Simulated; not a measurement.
# Angle-resolved view of bilayer T-TaS2, part 2 of 2

Aim: the bands that angle-resolved photoemission would see on bilayer T-TaS2, and the vacuum level. The plain 1×1 cell leaves out the charge-density wave that the real sheet forms. Spin–orbit coupling is left out of the bands unless a step names it.

DFT, PBEsol, plane-wave PAW, default files, scalar-relativistic.

So far, work function, upper face (eV): step 2 (relaxing the atoms) 5.12.

### Step 3. Bands by layer (continued)

Shapes are the site's partial DOS without matrix elements, which overweights lines from ligand s bands. Intensity against emission energy less the core level's binding energy, zero at the Fermi level; read off at these points; values in % of the unpolarised maximum:

| emission energy less the core level's binding energy (eV) | S K-beta | S K-beta, E along x | S K-beta, E along y | S K-beta, E along z | S L2,3 | Ta L-beta5 |
| --- | --- | --- | --- | --- | --- | --- |
| -16.0 | 0.601 | 0.565 | 0.565 | 0.672 | 3.23 | 13.0 |
| -15.0 | 0.998 | 0.891 | 0.891 | 1.21 | 11.0 | 17.1 |
| -14.0 | 1.89 | 1.69 | 1.69 | 2.28 | 36.6 | 21.8 |
| -13.0 | 2.55 | 2.16 | 2.16 | 3.34 | 99.3 | 24.9 |
| -12.0 | 1.64 | 1.47 | 1.47 | 1.99 | 20.8 | 25.4 |
| -11.0 | 1.58 | 1.54 | 1.54 | 1.65 | 4.96 | 25.5 |
| -10.0 | 2.07 | 2.08 | 2.08 | 2.06 | 2.24 | 27.8 |
| -9.0 | 3.20 | 3.26 | 3.26 | 3.08 | 1.31 | 33.5 |
| -8.0 | 6.16 | 6.39 | 6.39 | 5.69 | 0.941 | 44.0 |
| -7.0 | 19.7 | 21.1 | 21.1 | 17.0 | 1.36 | 59.5 |
| -6.0 | 51.3 | 52.1 | 52.1 | 49.7 | 3.98 | 77.8 |
| -5.0 | 79.6 | 82.0 | 82.0 | 74.6 | 4.45 | 93.4 |
| -4.0 | 96.8 | 97.6 | 97.6 | 95.3 | 6.75 | 100.0 |
| -3.8 | 99.8 | 102 | 102 | 95.1 | 6.75 | 99.8 |
| -3.0 | 88.1 | 81.1 | 81.1 | 102 | 4.90 | 94.6 |
| -2.7 | 90.7 | 82.1 | 82.1 | 108 | 4.50 | 91.4 |
| -2.0 | 73.1 | 70.5 | 70.5 | 78.3 | 1.84 | 82.9 |
| -1.0 | 26.8 | 26.2 | 26.2 | 27.8 | 0.905 | 70.4 |
| 0.0 | 13.7 | 11.9 | 11.9 | 15.7 | 0.640 | 56.6 |
| 1.0 | 3.95 | 3.72 | 3.72 | 4.26 | 0.150 | 41.8 |

Sums over each group's atoms; left-over states aren't shared out by site. Site centres, by row:

| group | element | shell | occupied states | centre of occupied part (eV) | centre up to the window's top (eV) |
| --- | --- | --- | --- | --- | --- |
| layer 1 | S | 3s | 1.751 | -12.14 | -11.98 |
| layer 1 | S | 3p | 4.352 | -3.769 | -3.051 |
| layer 2 | Ta | 6s | 0.6139 | -9.8 | -7.963 |
| layer 2 | Ta | 5d | 3.866 | -4.63 | -1.397 |
| layer 3 | S | 3s | 1.749 | -12.21 | -12.02 |
| layer 3 | S | 3p | 4.351 | -3.95 | -3.286 |
| other layers | S | 3s | 3.5 | -12.17 | -12 |
| other layers | S | 3p | 8.703 | -3.86 | -3.167 |
| other layers | Ta | 6s | 0.6139 | -9.8 | -7.963 |
| other layers | Ta | 5d | 3.866 | -4.63 | -1.397 |

Window up to 3.4 eV. Shell moments, by row:

| element | shell | occupied states an atom | centre of occupied part (eV) | rms width of occupied part (eV) | centre up to the window's top (eV) | rms width up to the window's top (eV) |
| --- | --- | --- | --- | --- | --- | --- |
| S | 3s | 1.75 | -12.17 | 2.954 | -12 | 3.322 |
| S | 3p | 4.351 | -3.86 | 1.804 | -3.167 | 2.5 |
| Ta | 6s | 0.6139 | -9.8 | 4.468 | -7.963 | 6.024 |
| Ta | 6p* | 0.3071 | -4.571 | 3.473 | -1.757 | 4.303 |
| Ta | 5d | 3.866 | -4.63 | 3.489 | -1.397 | 4.151 |

Shapes are the site's partial DOS without matrix elements, which overweights lines from ligand s bands. Emission peaks, by row:

| line | energy (eV) | height (%) |
| --- | --- | --- |
| S K-beta | -3.8 | 100 |
| S K-beta | -2.65 | 91 |
| S K-beta, E along x | -5 | 82.12 |
| S K-beta, E along x | -3.75 | 102.5 |
| S K-beta, E along x | -2.55 | 83.07 |
| S K-beta, E along y | -5 | 82.12 |
| S K-beta, E along y | -3.75 | 102.5 |
| S K-beta, E along y | -2.55 | 83.07 |
| S K-beta, E along z | -3.9 | 95.7 |
| S K-beta, E along z | -2.7 | 108.1 |
| S L2,3 | -13.05 | 100 |
| S L2,3 | -5.4 | 5.57 |
| S L2,3 | -3.9 | 6.886 |
| Ta L-beta5 | -3.95 | 100 |

The spectra weight each projected shell by its atomic cross section (Dirac–Hartree–Slater) and angular factor, for unpolarised light with the analyser at 90° from the beam. Broadening, on top of any smearing of the DOS itself: a Gaussian of 0.6 eV and a Lorentzian of 0.05 eV plus 0.05 times the binding energy (full widths), Fermi edge at 300 K. Each atom is damped by exp[−depth/(λ cos θ)], θ = 30° from the normal, λ from the universal curve. The files freeze Ta 4f, so the spectra stop above those lines. Curves are cut 10 eV under the photon energy, above any shell that the free atom's threshold puts out of reach, or at the lower edge of the window: 16.8 eV at 100 eV, 16.8 eV at 900 eV, 16.8 eV at 1486.7 eV and 16.8 eV at 9251.7 eV. A star in tables and legends marks shells that hold the states left over by the projection (1.2 % of the filled ones), a stand-in for orbitals that the files don't project on. Dipole terms alone, which is rough above 3 keV; no background, satellites or final-state effects.

Share of each shell in the spectrum's area (%), by photon energy:

| shell | 100 eV | 900 eV | 1486.7 eV | 9251.7 eV |
| --- | --- | --- | --- | --- |
| S 3s | 24.8 | 34.8 | 35.3 | 45.6 |
| S 3p | 62.0 | 30.4 | 19.5 | 4.1 |
| Ta 6s | 0.3 | 1.1 | 1.4 | 6.7 |
| Ta 5d | 12.9 | 33.5 | 43.5 | 42.7 |

Regions along c: top from 14.4 to 20.6 Å, middle from 10.9 to 13.2 Å. The middle region lies between layers and holds no atom.

States with weight above 0.08 nearest the zero at K of the zone, within the window kept, -7.0 to 3.7 eV (levels that the program groups as degenerate share a row):

| E (eV) | weight, total | weight, top | weight, middle |
| --- | --- | --- | --- |
| -5.31 | 2.00 | 0.97 | 0.00 |
| -5.21 | 1.00 | 0.11 | 0.15 |
| -4.05 | 2.00 | 0.52 | 0.63 |
| -3.59 | 1.00 | 0.48 | 0.01 |
| -3.57 | 1.00 | 0.48 | 0.01 |
| -3.06 | 2.00 | 0.40 | 0.51 |
| 1.38 | 1.00 | 0.33 | 0.20 |
| 1.50 | 2.00 | 0.78 | 0.05 |
| 1.72 | 2.00 | 0.78 | 0.14 |
| 1.91 | 1.00 | 0.37 | 0.08 |

States with weight above 0.08 nearest the zero at Γ of the zone, within the window kept, -7.0 to 3.7 eV (levels that the program groups as degenerate share a row):

| E (eV) | weight, total | weight, top | weight, middle |
| --- | --- | --- | --- |
| -3.83 | 2.00 | 0.67 | 0.11 |
| -3.79 | 2.00 | 0.68 | 0.09 |
| -3.22 | 1.00 | 0.30 | 0.21 |
| -1.87 | 1.00 | 0.31 | 0.20 |
| -0.68 | 2.00 | 0.52 | 0.31 |
| -0.55 | 2.00 | 0.54 | 0.25 |
| 0.15 | 2.00 | 0.77 | 0.03 |
| 0.18 | 2.00 | 0.75 | 0.04 |
| 0.25 | 1.00 | 0.34 | 0.09 |
| 0.82 | 1.00 | 0.25 | 0.23 |

States with weight above 0.08 nearest the zero at M of the zone, within the window kept, -7.0 to 3.7 eV (levels that the program groups as degenerate share a row):

| E (eV) | weight, total | weight, top | weight, middle |
| --- | --- | --- | --- |
| -2.85 | 1.00 | 0.25 | 0.33 |
| -2.71 | 1.00 | 0.33 | 0.17 |
| -1.99 | 1.00 | 0.29 | 0.14 |
| -1.75 | 1.00 | 0.27 | 0.12 |
| -1.34 | 1.00 | 0.35 | 0.11 |
| -0.97 | 1.00 | 0.31 | 0.13 |
| 2.69 | 1.00 | 0.46 | 0.00 |
| 2.69 | 1.00 | 0.46 | 0.00 |
| 3.25 | 1.00 | 0.40 | 0.03 |
| 3.30 | 1.00 | 0.41 | 0.01 |

The largest force component on a free atom is 0.146 eV/Å. The relaxation held a dispersion term that this run leaves out, so the two needn't agree; the term doesn't enter the levels. The work function differs by 0.03 eV from that of the relaxation's coarser mesh, a measure of the mesh error. At the Fermi level the DOS is 2.67 states/eV a cell, and on the broadened curves Ta 5d holds 66 % of the total there.

### Step 4. Density and potential on the grid

The density, the localisation function and the potential are written on the grid, to look at the bonding.

input.yaml

```yaml
crystal:
  lattice:
    - [3.3200000003, 0.0, 0.0]
    - [-1.6600000001, 2.8752043408, 0.0]
    - [0.0, 0.0, 24.1450000001]
  atoms:
    - { symbol: S, position: [0.0, 0.0, 0.6819263767] }
    - { symbol: Ta, position: [0.3333333333, 0.6666666667, 0.6183079244] }
    - { symbol: S, position: [0.6666666667, 0.3333333333, 0.5551559298] }
    - { symbol: S, position: [0.3333333333, 0.6666666667, 0.4448440702] }
    - { symbol: Ta, position: [0.6666666667, 0.3333333333, 0.3816920756] }
    - { symbol: S, position: [0.0, 0.0, 0.3180736233] }
kpoints:
  mp_grid: { grid: [12, 12, 1] }
scf:
  occupations: { method: fermi_dirac, width: 0.02 }
  n_extra_bands: 8
hamiltonian:
  xc: pbesol
  pseudopotentials: { kind: paw }
output:
  forces: true
  write_density: true
  write_potential: true
  elf: true
  volumetric_format: npy
```

The run is started by

```bash
> dft run input.yaml --threads 2 --pin off --max-ram 4096MiB --backend cpu --events-out ev --progress --plain --runs-dir out
```

Wall time 5.1 s (2 threads of Arm Neoverse V1, shared host); peak memory 0.51 GiB; 9.8 s of CPU time.

Electrostatic potential energy in the ca plane at fractional y = 0.333, with atoms of S and Ta within 0.2 Å of it. With pseudopotentials it is smooth inside the atoms' cores, unlike the true potential.

Ten even steps from '0' (-37 eV) to '9' (8 eV), each cell a mean:
```
99999999999999999999886323688999997556777888
99999999999999999999873000278999983002788899
99999999999999999999861000168999971120589999
99999999999999999999872000168999972011688999
99999999999999999999885101478999985224788889
99999999999999999998887655788899998777776788
99999999999999999998788888887889999998755677
99999999999999999987788888887789999998754577
99999999999999999998888777888899999888766678
```
Columns run along c (16.0 Å, from fractional 0.02 to 0.68 of the cell; values clipped at the 3rd and 97th percentile), rows up along a (3.3 Å). Atoms in or near the plane, at fractional coordinates: S at (0.56, 0.67), Ta at (0.38, 0.67).

Valence density in the ca plane at fractional y = 0.333, with atoms of S and Ta within 0.2 Å of it. It is the smooth field of the valence electrons, not physical close to the nuclei.

Values in e/Å³, 5 rows by 16 columns, each cell a mean:
```
0.0 0.0 0.0 0.0 0.0 0.0 0.1 0.3 1.7 1.4 0.2 0.1 0.6 0.8 0.3 0.2
0.0 0.0 0.0 0.0 0.0 0.0 0.0 0.2 3.3 2.9 0.2 0.1 0.8 0.8 0.3 0.1
0.0 0.0 0.0 0.0 0.0 0.0 0.1 0.3 1.8 1.5 0.2 0.1 0.6 0.9 0.3 0.2
0.0 0.0 0.0 0.0 0.0 0.0 0.1 0.4 0.3 0.3 0.4 0.1 0.1 0.3 0.5 0.5
0.0 0.0 0.0 0.0 0.0 0.0 0.2 0.5 0.3 0.3 0.4 0.1 0.1 0.3 0.5 0.5
```
Columns run along c (16.0 Å, from fractional 0.02 to 0.68 of the cell), rows up along a (3.3 Å). Atoms in or near the plane, at fractional coordinates: S at (0.56, 0.67), Ta at (0.38, 0.67).

ELF in the ca plane at fractional y = 0.333, with atoms of S and Ta within 0.2 Å of it. It is the smooth field of the valence electrons, not physical close to the nuclei.

Values, 5 rows by 16 columns, each cell a mean:
```
0.00 0.00 0.00 0.00 0.00 0.02 0.20 0.38 0.45 0.41 0.37 0.16 0.78 0.74 0.32 0.28
0.00 0.00 0.00 0.00 0.00 0.00 0.04 0.15 0.48 0.49 0.13 0.22 0.75 0.39 0.47 0.13
0.00 0.00 0.00 0.00 0.00 0.02 0.18 0.36 0.47 0.43 0.36 0.17 0.78 0.73 0.33 0.26
0.00 0.00 0.00 0.00 0.00 0.12 0.58 0.72 0.34 0.40 0.72 0.31 0.27 0.40 0.21 0.47
0.00 0.00 0.00 0.00 0.00 0.13 0.59 0.73 0.35 0.41 0.74 0.32 0.25 0.37 0.20 0.47
```
Columns run along c (16.0 Å, from fractional 0.02 to 0.68 of the cell), rows up along a (3.3 Å). Atoms in or near the plane, at fractional coordinates: S at (0.56, 0.67), Ta at (0.38, 0.67).

### Step 5. Results

| Item | Value |
| --- | --- |
| work function | 5.15 eV |

The Fermi level of bilayer T-TaS2 lies 5.15 eV below the vacuum. At 1486.7 eV the valence spectrum has its highest listed peaks within 13 eV at 0.4 eV (Ta 5d) and 3.8 eV (Ta 5d), and the deeper S 3s line at 13.1 eV is higher still. The shell named is the one with most of the intensity, cross sections included, not always the one with most states there. In the main run, from 1486.7 eV towards hard X-rays the S 3s share grows by 10 points, as its cross section falls more slowly with photon energy than those of the shells it gains on. The run has no spin polarisation and ends without a clear gap; magnetic or distorted states weren't searched for. This material forms a charge-density wave below an ordering temperature, which the 1×1 cell can't hold. The in-plane lattice is the parent's, not this functional's own. Small or evenly spaced maxima in the DOS and spectra can be ripples of the k-mesh. Spin–orbit coupling is left out, which matters for the heavy atoms here.

[Logs are printed without paths, hosts, clocks, repeated set-up lines and the standing remarks that a program may print on its own settings, such as how far it seeks lower states.]

[Hosts, paths, dates, database ids (printed as entryN), source tags and the programs' standing remarks are cut or masked in the printed files.]

[Maps of the electrostatic potential energy from the program leave out the sawtooth potential of an applied field or a dipole correction, so their vacuum need not be flat; work functions include it.]
